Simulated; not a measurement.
**BaIrO3 (Pm-3m): following an unstable mode**

Wanted: the energy along a soft mode of BaIrO3 (Pm-3m) and the structure at the end.

Method: DFT PBEsol, scalar-relativistic, plane waves, PAW; PAW set soft_1.

## Step 1: The structure

It takes space group Pm-3m (No. 221, cubic). Conventional cell: a = 4.001 Å, b = 4.001 Å, c = 4.001 Å, α = 90.00°, β = 90.00°, γ = 90.00°. Ba has 12 O at 2.83 Å nearest. Nearest to Ir lie 6 O at 2.00 Å. Nearest to O lie 2 Ir at 2.00 Å and 4 Ba at 2.83 Å. Farther neighbours and most contacts between anions are not listed.

Structure file:

```cif
data_structure
_symmetry_space_group_name_H-M 'Pm-3m'
_symmetry_Int_Tables_number 221
_cell_length_a 4.0010
_cell_length_b 4.0010
_cell_length_c 4.0010
_cell_angle_alpha 90.000
_cell_angle_beta 90.000
_cell_angle_gamma 90.000
_cell_volume 64.05
loop_
_atom_site_label
_atom_site_type_symbol
_atom_site_symmetry_multiplicity
_atom_site_Wyckoff_symbol
_atom_site_fract_x
_atom_site_fract_y
_atom_site_fract_z
_atom_site_occupancy
Ba1 Ba 1 b 0.50000 0.50000 0.50000 1
Ir1 Ir 1 a 0.00000 0.00000 0.00000 1
O1 O 3 d 0.50000 0.00000 0.00000 1
```

## Step 2: Response at finite wavevector

The cell comes from relaxations at this level that are not shown. Stability and thermal properties need the whole zone. Linear response on a 4×4×4 q mesh gives force constants as far as a supercell of that size would.

Contents of input.yaml:

```yaml
crystal:
  lattice:
    - [4.0010295742, 0.0, 0.0]
    - [0.0, 4.0010295742, 0.0]
    - [0.0, 0.0, 4.0010295742]
  atoms:
    - { symbol: Ba, position: [0.5, 0.5, 0.5] }
    - { symbol: Ir, position: [0.0, 0.0, 0.0] }
    - { symbol: O, position: [0.5, 0.0, 0.0] }
    - { symbol: O, position: [0.0, 0.5, 0.0] }
    - { symbol: O, position: [0.0, 0.0, 0.5] }
kpoints:
  mp_grid: { grid: [12, 12, 12] }
hamiltonian:
  xc: pbesol
  pseudopotentials: { kind: paw, paw: { folder: soft_1 }, xc_functional: pbe }
scf:
  occupations: { method: methfessel_paxton, width: 0.2 }
output:
  eigenvalues: true
phonons:
  method: dfpt
  qmesh: [4, 4, 4]
  temperatures: { t_max: 1000, t_step: 50 }
  qpath:
    path:
      - [[0.0, 0.0, 0.0], [0.0, 0.5, 0.0], [0.5, 0.5, 0.0], [0.0, 0.0, 0.0], [0.5, 0.5, 0.5], [0.0, 0.5, 0.0]]
      - [[0.5, 0.5, 0.5], [0.5, 0.5, 0.0]]
    npoints: 10
```

The run is started by

```bash
$ dft run input.yaml --threads 4 --pin off --max-ram 10240MiB --backend cpu --events-out ev --progress --plain --runs-dir out
```

Numbers of over 12 decimals in the logs are rounded to 6 here.

Log:

```text
Engine: dft, x86_64-unknown-linux-gnu
Pseudopotentials: kind: paw
Pseudopotential: Ba, paw, valence charge 10, recommended cutoff 420 eV (normal), soft_1/Ba.paw
Pseudopotential: Ir, paw, valence charge 17, recommended cutoff 420 eV (normal), soft_1/Ir.paw
Pseudopotential: O, paw, valence charge 6, recommended cutoff 420 eV (normal), soft_1/O.paw
Functional definition: PBEsol
  exchange = pbesol_x
  correlation = pbesol_c
Crystal: 5 atoms, lattice volume = 64.049 Å³
Basis set: ecut = 420 eV, 1237 PW (Γ), exchange–correlation on 54×54×54 points (8 copies of the dense FFT grid, shifted against one another)
Bands: 28, of which v1, the nominal top of the filled ones, is band 23 counted from 1 (22 counted from 0)
Symmetry: 48 space group operations
k-points: 84 of 1728
Non-local potential: Ba, projectors of the file, l = 0: 3, l = 1: 2, l = 2: 2, l = 3: 2
Non-local potential: Ir, projectors of the file, l = 0: 3, l = 1: 2, l = 2: 2, l = 3: 1
Non-local potential: O, projectors of the file, l = 0: 2, l = 1: 2, l = 2: 1
PAW form: soft (Blöchl's): semilocal exchange-correlation on the pseudo side does not see the compensation charge
PAW frozen core: Ba, regenerated for the run's functional, and the local potential with it (the file was generated under x = pbe(κ = 0.804, μ = 0.219515), c = pbe(β = 0.066725))
PAW frozen core: Ir, regenerated for the run's functional, and the local potential with it (the file was generated under x = pbe(κ = 0.804, μ = 0.219515), c = pbe(β = 0.066725))
PAW frozen core: O, regenerated for the run's functional, and the local potential with it (the file was generated under x = pbe(κ = 0.804, μ = 0.219515), c = pbe(β = 0.066725))
PAW one-centre angular grid: Ba, 194 points (default); XC on 64 Gauss nodes
PAW one-centre angular grid: Ir, 590 points (default); XC on 64 Gauss nodes
PAW one-centre angular grid: O, 110 points (default); XC on 64 Gauss nodes
Initial density: superposition of atomic densities (chi_scale 0.1, normalization cell, long waves kept (reshape's long-wave potential 0.00 eV rms))
Initial wavefunctions: pseudopotential atomic-orbital guess
Functional: x = pbesol(κ = 0.804, μ = 0.123457), c = pbesol(β = 0.046)
SCF iter   1: F=—  HF=-19347.700829 eV  |F-HF|=—  |Δ(HF+E_count)|=         —  Δρ=8.90e-2  dr2=5.47e0  ethr=3.10e-3  ⟨swp⟩=8.0  Hψ=11763  notcnv=0
preconditioner: auto → Kerker (q_TF=auto, 2.572 Å⁻¹)  [metal: Δε(μ)=0.022 eV  Ē_g=11.835 eV  σ=0.200 eV  W_gap=0.09  n_scr=18 (ndim 8)  ℏωp=27.4 eV  f_vac=0.000  D(μ)=3.44/eV (n_scr^D=26)]
SCF iter   2: F=—  HF=-19346.726780 eV  |F-HF|=—  |Δ(HF+E_count)|=   9.74e-1  S|Δr|=    0.00e0  Δρ=4.78e-2  dr2=2.13e0  ethr=3.10e-3  ⟨swp⟩=2.8  Hψ=4336  notcnv=0  defer=56
SCF iter   3: F=—  HF=-19346.107598 eV  |F-HF|=—  |Δ(HF+E_count)|=   6.19e-1  S|Δr|=    0.00e0  Δρ=1.17e-2  dr2=2.35e-1  ethr=3.10e-3  ⟨swp⟩=3.1  Hψ=4448  notcnv=0  defer=56
SCF iter   4: F=—  HF=-19346.021031 eV  |F-HF|=—  |Δ(HF+E_count)|=   8.66e-2  S|Δr|=    0.00e0  Δρ=5.01e-3  dr2=2.05e-2  ethr=5.23e-4  ⟨swp⟩=2.6  Hψ=4560  notcnv=0  defer=44
SCF iter   5: F=—  HF=-19346.014512 eV  |F-HF|=—  |Δ(HF+E_count)|=   6.52e-3  S|Δr|=    0.00e0  Δρ=9.24e-4  dr2=4.45e-4  ethr=4.56e-5  ⟨swp⟩=2.0  Hψ=3522  notcnv=0  defer=44
SCF iter   6: F=—  HF=-19346.014614 eV  |F-HF|=—  |Δ(HF+E_count)|=   1.02e-4  S|Δr|=    0.00e0  Δρ=2.06e-4  dr2=2.60e-5  ethr=9.89e-7  ⟨swp⟩=2.3  Hψ=3707  notcnv=0  defer=44
SCF iter   7: F=—  HF=-19346.014629 eV  |F-HF|=—  |Δ(HF+E_count)|=   1.47e-5  S|Δr|=    0.00e0  Δρ=4.84e-5  dr2=1.85e-6  ethr=5.77e-8  ⟨swp⟩=2.0  Hψ=3617  notcnv=0  defer=44
SCF iter   8: F=—  HF=-19346.014631 eV  |F-HF|=—  |Δ(HF+E_count)|=   1.46e-6  S|Δr|=    0.00e0  Δρ=1.40e-5  dr2=1.57e-7  ethr=4.10e-9  ⟨swp⟩=2.2  Hψ=3384  notcnv=0  defer=44
SCF iter   9: F=—  HF=-19346.014631 eV  |F-HF|=—  |Δ(HF+E_count)|=   7.35e-8  S|Δr|=    0.00e0  Δρ=1.91e-6  dr2=1.45e-9  ethr=3.49e-10  ⟨swp⟩=2.1  Hψ=3577  notcnv=0  defer=44
SCF iter  10: F=—  HF=-19346.014631 eV  |F-HF|=—  |Δ(HF+E_count)|=  8.15e-10  S|Δr|=    0.00e0  Δρ=3.94e-7  dr2=5.30e-11  ethr=3.23e-12  ⟨swp⟩=2.3  Hψ=3859  notcnv=0  defer=44
SCF iter  11: F=-19346.014631 eV  HF=-19346.014631 eV  |F-HF|=3.64e-12  |Δ(HF+E_count)|=  5.09e-11  S|Δr|=    0.00e0  Δρ=5.85e-8  dr2=1.48e-12  ethr=1.00e-12  ⟨swp⟩=10.7  Hψ=12741  notcnv=0
SCF 1 converged in 11 iterations: F = -19346.014631 eV  dr2 = 1.48e-12
  greatest PAW one-centre occupation: 1.000 electrons in one spin orbital (limit 2), on the Ir atom at site 1 (counted from 0), in its partial waves of l = 0
phonons: the bands overlap, so this run is a metal and interpolates without the dipole-dipole term. If the crystal is really an insulator or semiconductor, its LO-TO splitting is missing
NSCF: frozen V_eff on 84 k-points
WARN: eigensolver did not converge (k=16): 1 band(s) unlocked after 20 sweeps at ethr=1.58e-12 eV (storage-precision floor; scheduled 1.00e-12 eV) (lowest unlocked band 27, counted from 0; max residual 1.29e-5 eV among the unlocked bands, 1.29e-5 eV over every band; other slots of this pass that fall short are told together in one closing line; warning suppressed until the next SCF loop or pass starts)
WARN: eigensolver did not converge in 9 slots of this pass, the one above among them; of largest residual over every band (k=25): 1 band(s) unlocked (lowest unlocked band 27, counted from 0; max residual 3.52e-3 eV among the unlocked bands, 3.52e-3 eV over every band); of lowest unlocked band (k=16): band 27
NSCF: frozen V_eff on 343 k-points
DFPT response loops at q = (0, 0, 0) (fractional): preconditioner auto → Kerker (q_TF=auto, 2.572 Å⁻¹) (partly filled bands, converged f_vac=0.000); β = 1.00, the filter's whole step (`scf.mixing.beta` (0.50) is not read by the response loops under this deck's `scf.mixing.preconditioner`; to damp them name `kerker` or `kerker_dos`, under which they read `scf.mixing.beta`, and type it under 1.00, their step now; both keys bind the ground state too); Broyden in place of MSR1
NSCF: frozen V_eff on 1176 k-points
DFPT response loops at q = (0, 0, 0.25) (fractional): mixed as the last ones told, above
NSCF: frozen V_eff on 686 k-points
DFPT response loops at q = (0, 0, -0.5) (fractional): mixed as the last ones told, above
NSCF: frozen V_eff on 2016 k-points
DFPT response loops at q = (0, 0.25, 0.25) (fractional): mixed as the last ones told, above
NSCF: frozen V_eff on 1176 k-points
DFPT response loops at q = (0, 0.25, -0.5) (fractional): mixed as the last ones told, above
NSCF: frozen V_eff on 686 k-points
DFPT response loops at q = (0, -0.5, -0.5) (fractional): mixed as the last ones told, above
NSCF: frozen V_eff on 3456 k-points
DFPT response loops at q = (0.25, 0.25, 0.25) (fractional): mixed as the last ones told, above
NSCF: frozen V_eff on 2016 k-points
DFPT response loops at q = (0.25, 0.25, -0.5) (fractional): mixed as the last ones told, above
NSCF: frozen V_eff on 1176 k-points
DFPT response loops at q = (0.25, -0.5, -0.5) (fractional): mixed as the last ones told, above
NSCF: frozen V_eff on 686 k-points
DFPT response loops at q = (-0.5, -0.5, -0.5) (fractional): mixed as the last ones told, above
SCF converged after 11 iterations
Stability not checked: this state was not tested for a lower state beside it, because cold or Methfessel-Paxton smearing, or corrected tetrahedra, fill the levels in a way that the test cannot read (fill_not_monotonic; see scf.lower_state_search)
Free energy (F): -19346.014631 eV
Harris-Foulkes:  -19346.014631 eV  (|F-HF|=3.64e-12)
Internal energy: -19346.017117 eV  (E = F + TS)
E sigma→0 (E₀):  -19346.015252 eV
Entropy (-TS):   0.002487 eV (0.497 meV/atom)
Fermi energy:    13.943073 eV
--- Per-component energies (eV) ---
  E_band       = -192.308421
  E_kinetic    = 1204.497725
  E_local      = -3092.459383  (includes V_loc(G=0)·N_el)
  E_nonlocal   = 447.264294
  E_hartree    = 1179.539645
  E_xc         = -637.394120
  E_vxc        = -656.487924  (∫ρ·V_xc dr)
  E_paw        = -14710.376357  (= ΣΔE_a)
  E_vpaw       = -454.205274  (= ΣTr[D̂ρ^β])
  E_aug_tail   = 0.002836  (compensation charges beyond the density's cutoff)
  E_ewald      = -3737.614408
  E_core_change = 0.522649  (= ΣΔE_core)
  E_smearing   = 0.002487  (= −TS)
  E_closure    = 0.000000  (closes the sum)
  Σ components = -19346.014631   (vs F -19346.014631, Δ=0.00e0)
--- Band table (eV; the first three rows and the last of 84) ---
  k-point 0: bands = [... 19 lower, 10.7260, 11.5143, 11.5143, 11.5143, 13.5435, 13.5435, 17.2059, 17.2059, ... 1 higher]
  k-point 1: bands = [... 19 lower, 11.0884, 11.2509, 11.6644, 11.6644, 13.5441, 13.9821, 17.3326, 17.3396, ... 1 higher]
  k-point 2: bands = [... 19 lower, 11.1187, 11.1187, 12.1853, 12.1853, 13.5455, 14.7701, 17.6802, 17.7163, ... 1 higher]
  k-point 83: bands = [... 19 lower, 11.8811, 14.6927, 14.6927, 14.6927, 18.6705, 18.6705, 18.6705, 19.7131, ... 1 higher]
--- Phonons (Γ-DFPT): 4 representative perturbations + reference (Σ response iterations 12) ---
  ASR residual: 2.778e-5 → 0.000e0 eV/Å²; symmetrization residual: 5.320e-6 eV/Å²
  ASR residual per site (eV/Å²): 8.81e-6 3.60e-6 2.78e-5 2.78e-5 2.78e-5
  Γ frequencies (cm⁻¹): 0.00 0.00 0.00 48.08 48.08 48.08 78.77 78.77 78.77 125.80 125.80 125.80 559.28 559.28 559.28
--- Phonons (arbitrary-q DFPT): 10 irreducible q on the 4×4×4 mesh ---
  q = [0.0000, 0.0000, 0.0000] (star 1, of the zone-centre solve; hermiticity 6.20e-7, symmetrization 1.88e-13): -0.00 -0.00 0.00 48.08 48.08 48.08 78.77 78.77 78.77 125.80 125.80 125.80 559.28 559.28 559.28
  q = [0.0000, 0.0000, 0.2500] (star 6, 9 solved perturbations in 4536 linear systems a pass and spin channel, the states on 588 of 1728 k-point pairs; hermiticity 4.45e-7, symmetrization 3.77e-13): -68.27 -68.27 63.61 63.61 83.70 92.08 92.08 100.87 121.58 121.58 138.01 187.51 558.54 558.54 641.54
  q = [0.0000, 0.0000, -0.5000] (star 3, 9 solved perturbations in 2646 linear systems a pass and spin channel, the states on 343 of 1728 k-point pairs; hermiticity 3.64e-7, symmetrization 1.27e-11): -142.64 -142.64 79.21 97.34 97.34 113.81 113.81 116.20 116.20 130.69 176.75 225.96 558.01 558.01 708.71
  q = [0.0000, 0.2500, 0.2500] (star 12, 9 solved perturbations in 7686 linear systems a pass and spin channel, the states on 1008 of 1728 k-point pairs; hermiticity 4.98e-7, symmetrization 8.22e-14): -109.17 -30.64 8.86 68.42 84.94 100.77 101.49 119.33 119.93 149.43 160.44 219.11 557.50 638.40 648.75
  q = [0.0000, 0.2500, -0.5000] (star 12, 15 solved perturbations on 588 of 1728 k-point pairs; hermiticity 6.58e-7, symmetrization 1.28e-11): -178.66 -129.70 61.13 64.91 87.33 95.09 106.96 124.96 130.00 173.59 194.20 230.15 556.79 637.30 707.94
  q = [0.0000, -0.5000, -0.5000] (star 3, 9 solved perturbations in 2646 linear systems a pass and spin channel, the states on 343 of 1728 k-point pairs; hermiticity 8.11e-7, symmetrization 1.26e-11): -175.27 -108.10 -108.10 -58.68 -58.68 92.18 121.27 121.27 150.59 212.54 212.54 247.49 556.29 703.44 718.95
  q = [0.2500, 0.2500, 0.2500] (star 8, 4 solved perturbations in 4536 linear systems a pass and spin channel, the states on 1728 of 1728 k-point pairs; hermiticity 8.12e-8, symmetrization 2.89e-13): -129.44 -84.77 -84.77 90.97 91.35 91.35 129.70 129.70 160.64 160.64 174.25 220.12 633.86 646.64 646.64
  q = [0.2500, 0.2500, -0.5000] (star 12, 9 solved perturbations in 7686 linear systems a pass and spin channel, the states on 1008 of 1728 k-point pairs; hermiticity 3.77e-7, symmetrization 1.20e-11): -184.11 -168.93 -95.36 91.04 94.41 107.00 127.77 141.55 162.09 190.01 197.98 211.34 633.57 639.85 705.08
  q = [0.2500, -0.5000, -0.5000] (star 6, 9 solved perturbations in 4536 linear systems a pass and spin channel, the states on 588 of 1728 k-point pairs; hermiticity 4.25e-7, symmetrization 1.03e-11): -188.44 -170.59 -170.59 89.55 89.55 104.94 131.99 131.99 187.43 204.67 218.15 218.15 633.56 702.97 713.56
  q = [-0.5000, -0.5000, -0.5000] (star 1, 4 solved perturbations in 931 linear systems a pass and spin channel, the states on 343 of 1728 k-point pairs; hermiticity 8.32e-8, symmetrization 1.00e-11): -190.92 -190.92 -190.92 115.66 115.66 115.66 162.92 162.92 162.92 228.67 228.67 228.67 690.11 718.80 718.80
  sum rule: each row above includes the acoustic sum rule's correction from the zone centre's row sums; it moved no ω² by more than (0.69 cm⁻¹)²
  mesh force constants: q→R imaginary residual 1.07e-18; ASR residual 2.778e-5 → 0.000e0 eV/Å²; symmetrization residual 1.776e-14 eV/Å²
  interpolated dispersion: 62 rows × 15 modes
  density of states and harmonic sums: on the 16×16×16 q-mesh, interpolated from the force constants of a 4×4×4 supercell (no non-analytic term)
  largest difference from the sums on the solved wave vectors: F 5.94e-3 eV, S 1.60e-5 and C_V 1.01e-5 eV/K
  zero-point energy: 0.195508 eV/cell   skipped modes (ω ≤ 0): 404, of them read as no rigid motion or as one in doubt: 401 (2.460e0 modes/cell left out, lowest -191.24 cm⁻¹)   left out of the sums: 1.64e-1 of the cell's modes: C_V's classical limit lies that fraction below 3 k_B per atom; for a crystal, a wire or a layer, F and S can be off by more, and a phonons.interpolated_qmesh denser along its periods is the remedy for the sampling
```

Wall time 20 min (4 threads of Intel Xeon Platinum 8559C (Emerald Rapids), shared host); peak memory 6.1 GiB.

This run has no spin polarisation, although Ir can carry a moment.

This step gave:

| Property | Result |
| --- | --- |
| volume per atom | 12.81 Å³ |
| gap on the k-mesh | 0 eV |
| sum-rule residual before enforcement | 2.78e-5 eV/Å² |
| lowest frequency on the path | -191.2 cm⁻¹ |
| point group | m-3m |
| highest frequency on the path or at a solved wavevector | 719 cm⁻¹ |
| highest optical mode at the zone centre (no LO-TO term) | 559.3 cm⁻¹ |
| lowest optical zone-centre mode | 48.08 cm⁻¹ |
| lowest mode on the q mesh (acoustic modes at Γ apart) | -190.9 cm⁻¹ |

Frequencies (cm⁻¹) solved at each irreducible wavevector; negative means imaginary. Frequencies by wavevector, by row:

| q in reciprocal lattice units | star | mode 1 | mode 2 | mode 3 | mode 4 | mode 13 | mode 14 | mode 15 |
| --- | --- | --- | --- | --- | --- | --- | --- | --- |
| 0 0 0 | 1 | 0 | 0 | 0 | 48.1 | 559.3 | 559.3 | 559.3 |
| 0 0 0.25 | 6 | -68.3 | -68.3 | 63.6 | 63.6 | 558.5 | 558.5 | 641.5 |
| 0 0 -0.5 | 3 | -142.6 | -142.6 | 79.2 | 97.3 | 558 | 558 | 708.7 |
| 0 0.25 0.25 | 12 | -109.2 | -30.6 | 8.9 | 68.4 | 557.5 | 638.4 | 648.8 |
| 0 0.25 -0.5 | 12 | -178.7 | -129.7 | 61.1 | 64.9 | 556.8 | 637.3 | 707.9 |
| 0 -0.5 -0.5 | 3 | -175.3 | -108.1 | -108.1 | -58.7 | 556.3 | 703.4 | 719 |
| 0.25 0.25 0.25 | 8 | -129.4 | -84.8 | -84.8 | 91 | 633.9 | 646.6 | 646.6 |
| 0.25 0.25 -0.5 | 12 | -184.1 | -168.9 | -95.4 | 91 | 633.6 | 639.9 | 705.1 |
| 0.25 -0.5 -0.5 | 6 | -188.4 | -170.6 | -170.6 | 89.5 | 633.6 | 703 | 713.6 |
| -0.5 -0.5 -0.5 | 1 | -190.9 | -190.9 | -190.9 | 115.7 | 690.1 | 718.8 | 718.8 |

Interpolated from a 4×4×4 q mesh. Phonon branches along the path, in cm⁻¹:

| point | branch 1 | branch 2 | branch 3 | branch 4 | branch 12 | branch 13 | branch 14 | branch 15 |
| --- | --- | --- | --- | --- | --- | --- | --- | --- |
| Γ | 0 | 0 | 0 | 48 | 126 | 559 | 559 | 559 |
| halfway | -68 | -68 | 64 | 64 | 188 | 558 | 558 | 642 |
| X | -143 | -143 | 79 | 97 | 226 | 558 | 558 | 709 |
| halfway | -179 | -130 | 61 | 65 | 230 | 557 | 637 | 708 |
| M | -175 | -108 | -108 | -59 | 248 | 556 | 703 | 719 |
| halfway | -109 | -31 | 9 | 68 | 219 | 558 | 638 | 649 |
| Γ | 0 | 0 | 0 | 48 | 126 | 559 | 559 | 559 |
| halfway | -129 | -85 | -85 | 91 | 220 | 634 | 647 | 647 |
| R | -191 | -191 | -191 | 116 | 229 | 690 | 719 | 719 |
| halfway | -184 | -169 | -95 | 91 | 211 | 634 | 640 | 705 |
| X | -143 | -143 | 79 | 97 | 226 | 558 | 558 | 709 |
| jump to R | -191 | -191 | -191 | 116 | 229 | 690 | 719 | 719 |
| halfway | -188 | -171 | -171 | 90 | 218 | 634 | 703 | 714 |
| M | -175 | -108 | -108 | -59 | 248 | 556 | 703 | 719 |

Symmetry leaves 10 wavevectors to solve. The lowest mode among them, the acoustic zeros apart, lies at q = (-0.5, -0.5, -0.5) and is imaginary, 190.9i cm⁻¹, so the energy falls along it.

## Step 3: The mode frozen in, largest atomic shift 0 Å

The mode followed lies at q = (-0.5, -0.5, -0.5) with frequency 190.9i cm⁻¹ and is 3-fold degenerate, the softest among the wavevectors solved. At small amplitude the distorted cell has space group no. 140 by a symmetry search on the positions. The undistorted cell that holds it gives the zero of energy on the same k mesh.

System of this step: BaIrO3. Symmetry: Pm-3m, No. 221, cubic system. The conventional cell has a = 4.001 Å, b = 4.001 Å, c = 4.001 Å, α = 90.00°, β = 90.00°, γ = 90.00°. Nearest to Ba lie 12 O at 2.83 Å. Nearest to Ir lie 6 O at 2.00 Å. Nearest to O lie 2 Ir at 2.00 Å and 4 Ba at 2.83 Å. Farther neighbours and most contacts between anions are not listed.

Contents of input.yaml:

```yaml
crystal:
  lattice:
    - [4.0010295742, 4.0010295742, 0.0]
    - [4.0010295742, 0.0, 4.0010295742]
    - [4.0010295742, 0.0, -4.0010295742]
  atoms:
    - { symbol: Ba, position: [0.5, 0.25, 0.75] }
    - { symbol: Ba, position: [0.5, 0.75, 0.25] }
    - { symbol: Ir, position: [0.0, 0.0, 0.0] }
    - { symbol: Ir, position: [0.0, 0.5, 0.5] }
    - { symbol: O, position: [0.0, 0.25, 0.25] }
    - { symbol: O, position: [0.0, 0.75, 0.75] }
    - { symbol: O, position: [0.5, 0.75, 0.75] }
    - { symbol: O, position: [0.5, 0.25, 0.25] }
    - { symbol: O, position: [0.0, 0.25, 0.75] }
    - { symbol: O, position: [0.0, 0.75, 0.25] }
kpoints:
  mp_grid: { grid: [10, 10, 10] }
hamiltonian:
  xc: pbesol
  pseudopotentials: { kind: paw, paw: { folder: soft_1 }, xc_functional: pbe }
scf:
  occupations: { method: methfessel_paxton, width: 0.2 }
output:
  forces: true
  stress: true
  eigenvalues: true
```

Log:

```text
[...]
Crystal: 10 atoms, lattice volume = 128.099 Å³
Basis set: ecut = 420 eV, 2445 PW (Γ), exchange–correlation on 80×80×80 points (8 copies of the dense FFT grid, shifted against one another)
Bands: 55, of which v1, the nominal top of the filled ones, is band 45 counted from 1 (44 counted from 0)
Symmetry: 96 space group operations
[...]
k-points: 47 of 1000
[...]
k-point 0: bands = [... 41 lower, 11.8805, 11.8805, 13.5555, 13.5555, 14.6980, 14.6980, 14.6980, 17.2038, ... 6 higher]
  k-point 1: bands = [... 41 lower, 11.8056, 11.8481, 13.8212, 13.8212, 14.6265, 14.6320, 14.6320, 17.3443, ... 6 higher]
  k-point 2: bands = [... 41 lower, 11.8691, 11.8691, 14.4160, 14.4411, 14.4411, 14.4543, 14.4543, 17.7340, ... 6 higher]
  k-point 46: bands = [... 41 lower, 13.0278, 13.7683, 13.7928, 13.8183, 13.9198, 14.4195, 14.6250, 17.4505, ... 6 higher]
[key lines of the parts left out:]
SCF converged after 9 iterations
Free energy (F): -38692.028711 eV
Fermi energy:    13.941178 eV
P = ⅓ Tr σ = 0.1594 GPa (1.594 kbar)
```

The job ended after 3.1 s (4 threads; peak memory 0.71 GiB; 12 s of CPU time).

Numbers from this step:

```
pressure                         : 0.1594 GPa
energy from the undistorted cell : 0 meV/atom
```

The run ends at a pressure of 0.16 GPa.

(Part 1 of 3 ends here.)

[Logs are printed without paths, hosts, clocks, repeated set-up lines and the standing remarks that a program may print on its own settings, such as how far it seeks lower states.]

[Hosts, paths, dates, database ids (printed as entryN), source tags and the programs' standing remarks are cut or masked in the printed files.]
